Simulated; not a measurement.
# The gap of GaN (P6_3mc): a ladder of methods and an error budget, part 2 of 2

Wanted: the gap of GaN (P6_3mc) by functionals, hybrids and G0W0, carried to the basis limit, with what remains uncertain.

Density functionals, hybrids, G0W0, plane waves, PAW. Known limits of the many-body steps: not at the basis limit; no spin-orbit coupling; coarse k mesh.

So far. Step 12 (G0W0, 6×6×4 mesh, 290 empty bands, screening to 200 eV): Against the run with 6×6×4 mesh, 135 empty bands, screening to 120 eV, the gap moves by +0.016 eV.

The database entry behind the starting cell differs from later determinations by our own check (about 0.3 % short, ideal inner coordinate), so it need not match the best structure at ambient conditions.

In doubt: masses and optical values from hybrid runs of this build are listed as unsure (step 14), which bears on the screening that GW takes from such a start.

## Step 13: G0W0@PBE, 6×6×2 mesh, 135 empty bands, screening to 120 eV

Only the mesh changes. It samples the long-range screening, which converges on its own terms. Bands and cutoff differ from the step before, so it is read against an earlier run that matches them.

Input file input.yaml:

```yaml
crystal:
  lattice:
    - [3.18, 0.0, 0.0]
    - [-1.59, 2.753960784, 0.0]
    - [0.0, 0.0, 5.166]
  atoms:
    - { symbol: Ga, position: [0.3333333333, 0.6666666667, 0.0] }
    - { symbol: Ga, position: [0.6666666667, 0.3333333333, 0.5] }
    - { symbol: "N", position: [0.3333333333, 0.6666666667, 0.375] }
    - { symbol: "N", position: [0.6666666667, 0.3333333333, 0.875] }
kpoints:
  mp_grid: { grid: [6, 6, 2] }
hamiltonian:
  xc: pbe
scf:
  occupations: { method: fixed }
gw:
  n_empty_bands: 135
  ecut_chi: 120
  qp_bands: [v2, c2]
  qp_kpoints: band_edges
  screening: { model: contour_deformation }
```

On the command line:

```sh
$ dft run input.yaml --threads 3 --pin off --max-ram 92160MiB --backend cuda --events-out ev --progress --plain --runs-dir out --devices 1 --max-vram 13GiB  # rebuilt from the run's record
```

Run time: 9.8 s. Hardware: 1 × NVIDIA H100 80GB HBM3 (shared by 6 runs) with 3 threads of AMD EPYC 7R13 (Zen 3), shared host; peak memory 1.1 GiB; 11 s of CPU time.

This step gave:

```yaml
bands_summed: 153
rpa_eps_infinity_on_this_mesh_eigenvalues: 6.319, 6.319, 6.411
plane_waves_in_the_screening_matrix: 135
g0w0_gap_on_the_mesh: 3.071 eV
k_of_the_valence_top: 0, 0, 0
k_of_the_conduction_bottom: 0, 0, 0
starting_gap_on_the_mesh: 1.964 eV
least_direct_g0w0_gap_on_the_computed_points: 3.071 eV
```

Against the run with 6×6×4 mesh, 135 empty bands, screening to 120 eV, the gap moves by −0.03 eV.

## Step 14: G0W0@HSE06, 6×6×4 mesh, 135 empty bands, screening to 120 eV

One-shot GW remembers its start. Another functional's orbitals and levels show by how much.

This step: G0W0 on HSE06, plane waves, PAW.

Changes to input.yaml since step 13:

```diff
@@ -11,5 +11,5 @@
 kpoints:
-  mp_grid: { grid: [6, 6, 2] }
+  mp_grid: { grid: [6, 6, 4] }
 hamiltonian:
-  xc: pbe
+  xc: hse06
 scf:
```

Wall time 35 s (1 × NVIDIA H100 80GB HBM3 (shared by 6 runs) with 3 threads); peak memory 1.6 GiB; 38 s of CPU time.

This step gave:

```
bands summed                                 : 153
RPA ε∞ on this mesh (eigenvalues)            : 4.515, 4.515, 4.526
plane waves in the screening matrix          : 135
G0W0 gap on the mesh                         : 3.695 eV
k of the valence top                         : 0, 0, 0
k of the conduction bottom                   : 0, 0, 0
starting gap on the mesh                     : 3.233 eV
least direct G0W0 gap on the computed points : 3.695 eV
```

Against the run with 6×6×4 mesh, 135 empty bands, screening to 120 eV on PBE, the gap moves by +0.59 eV, while the start moved by +1.27 eV.

## Step 15: G0W0@PBE, 6×6×4 mesh, 135 empty bands, screening to 120 eV, plasmon pole

A plasmon pole stands in for the full frequency dependence of the screening; this run shows what that costs in accuracy.

This step: G0W0 on PBE, plane waves, PAW.

Changes to input.yaml since step 14:

```diff
@@ -13,3 +13,3 @@
 hamiltonian:
-  xc: hse06
+  xc: pbe
 scf:
@@ -21,2 +21,2 @@
   qp_kpoints: band_edges
-  screening: { model: contour_deformation }
+  screening: { model: godby_needs }
```

Run time: 21 s. Hardware: 1 × NVIDIA H100 80GB HBM3 (shared by 6 runs) with 3 threads; peak memory 1.3 GiB.

This step gave:

- bands summed: 153
- plasmon-pole fit frequency: 33.12 eV
- RPA ε∞ on this mesh (eigenvalues): 5.894, 5.940, 5.940
- plane waves in the screening matrix: 135
- G0W0 gap on the mesh: 3.099 eV
- k of the valence top: 0, 0, 0
- k of the conduction bottom: 0, 0, 0
- starting gap on the mesh: 1.963 eV
- least direct G0W0 gap on the computed points: 3.099 eV

Against the run with 6×6×4 mesh, 135 empty bands, screening to 120 eV, the gap moves by −0.005 eV.

## Step 16: G0W0@PBE, 6×6×4 mesh, 135 empty bands, screening to 120 eV, hard PAW files

Other atomic data (hard PAW) test the pseudisation: the cutoff goes from 420 to 1020 eV and the valence electrons from 36 to 52, which opens shells that were frozen.

Changes to input.yaml since step 15:

```diff
@@ -14,2 +14,3 @@
   xc: pbe
+  pseudopotentials: { kind: paw, source: dft }
 scf:
@@ -21,2 +22,2 @@
   qp_kpoints: band_edges
-  screening: { model: godby_needs }
+  screening: { model: contour_deformation }
```

Elapsed: 20 s, on 1 × NVIDIA H100 80GB HBM3 (shared by 6 runs) with 3 threads; peak memory 1.4 GiB; 35 s of CPU time.

This step gave:

```
bands summed                                 : 161
RPA ε∞ on this mesh (eigenvalues)            : 5.875, 5.921, 5.921
plane waves in the screening matrix          : 135
G0W0 gap on the mesh                         : 3.115 eV
k of the valence top                         : 0, 0, 0
k of the conduction bottom                   : 0, 0, 0
starting gap on the mesh                     : 1.981 eV
least direct G0W0 gap on the computed points : 3.115 eV
```

Against the run with 6×6×4 mesh, 135 empty bands, screening to 120 eV, the gap moves by +0.011 eV.

## Step 17: G0W0@LDA, 6×6×4 mesh, 135 empty bands, screening to 120 eV

This step: G0W0 on LDA, plane waves, PAW.

Changes to input.yaml since step 16:

```diff
@@ -13,4 +13,3 @@
 hamiltonian:
-  xc: pbe
-  pseudopotentials: { kind: paw, source: dft }
+  xc: lda
 scf:
```

It took 13 s on 1 × NVIDIA H100 80GB HBM3 (shared by 6 runs) with 3 threads; peak memory 1.1 GiB; 21 s of CPU time.

Numbers from this step:

```yaml
bands_summed: 153
rpa_eps_infinity_on_this_mesh_eigenvalues: 5.974, 6.045, 6.045
plane_waves_in_the_screening_matrix: 135
g0w0_gap_on_the_mesh: 3.142 eV
k_of_the_valence_top: 0, 0, 0
k_of_the_conduction_bottom: 0, 0, 0
starting_gap_on_the_mesh: 1.971 eV
least_direct_g0w0_gap_on_the_computed_points: 3.142 eV
```

Against the run with 6×6×4 mesh, 135 empty bands, screening to 120 eV on HSE06, the gap moves by −0.55 eV, while the start moved by −1.26 eV.

## Step 18: The ladder

Times are wall times on 1 × NVIDIA H100 80GB HBM3 (shared by 6 runs) with 3 threads of AMD EPYC 7R13 (Zen 3), shared host, good to a factor of about two. G0W0 rows are gaps on the mesh, lowered by the amount that the mesh misses the start's edges, a rough step that assumes the same correction there.

```
                                   level  gap (eV)  least direct gap (eV)   time
                                     PBE      1.96                   1.96  6.8 s
                                     LDA      1.97                   1.97  3.7 s
                                 PBE+SOC      1.96                   1.96   10 s
                                  r2SCAN      2.38                   2.38    6 s
                                   HSE06      3.23                   3.23   23 s
                                    PBE0      3.93                   3.93   15 s
                                DDH-PBE0      3.30                   3.30   43 s
               G0W0@PBE (47 empty bands)      2.97                      -   17 s
              G0W0@PBE (135 empty bands)      3.10                      -   15 s
              G0W0@PBE (290 empty bands)      3.12                      -   43 s
       G0W0@PBE (135 empty bands, 6×6×2)      3.07                      -  9.8 s
            G0W0@HSE06 (135 empty bands)      3.70                      -   35 s
G0W0@PBE (135 empty bands, plasmon pole)      3.10                      -   21 s
    G0W0@PBE (135 empty bands, hard PAW)      3.11                      -   20 s
              G0W0@LDA (135 empty bands)      3.14                      -   13 s
```

## Step 19: Adding up the best estimate

```
                                                                   term      eV  running total (eV)
                                             G0W0 on the mesh, top rung   3.119               3.119
to the limit, by a line in one over the bands through the two top rungs  +0.015               3.135
                                            spin-orbit change, from PBE  −0.003               3.132
```

Changes that are not added in, each against a run with equal bands and cutoff:

```
                                                 change      eV
the coarser 6×6×2 mesh (change of the correction alone)   −0.03
                                            start HSE06   +0.59
                plasmon pole in place of full frequency  −0.005
                                         hard PAW files   +0.01
                                              start LDA   +0.04
```

## Step 20: Outcome

```json
{"PBE gap": "1.96 eV, direct", "HSE06": "3.23 eV", "PBE0": "3.93 eV", "DDH-PBE0": "3.30 eV", "G0W0, top rung on the mesh": "3.12 eV", "best estimate, G0W0@PBE with spin-orbit change": "3.13 eV", "GW settings of the top rung": "6×6×4 mesh, 290 empty bands, screening to 200 eV", "known limits": "one-shot GW, static lattice"}
```

**Reading.** The best estimate for G0W0@PBE is 3.13 eV, direct on the mesh, against 1.96 eV at the start (both with spin-orbit coupling). The pair of rungs below gives a limit +0.07 eV away. Of the changes left open the largest, +0.59 eV, comes from starting at HSE06. Among the functionals HSE06 comes nearest: +0.10 eV from the estimate. That ranking leans on the start chosen for G0W0. The RPA ε∞ on the GW mesh averages 5.9 against 5.8 from perturbation theory, which takes a denser mesh of its own and holds the xc response as well. All runs took 5.6 min, 51 % of it in G0W0.

[Paths, hosts, dates, memory and timing lines, banners, echoed tables and standing remarks are left out of the program output.]

[Logs are printed without paths, hosts, clocks, repeated set-up lines and the standing remarks that a program may print on its own settings, such as how far it seeks lower states.]

[Runs of the session that timed out or met a known fault of the program may be left out.]

[Cells called generated may have been cut or substituted from an entry of the Crystallography Open Database or the Materials Project.]

[Hosts, paths, dates, database ids (printed as entryN), source tags and the programs' standing remarks are cut or masked in the printed files.]
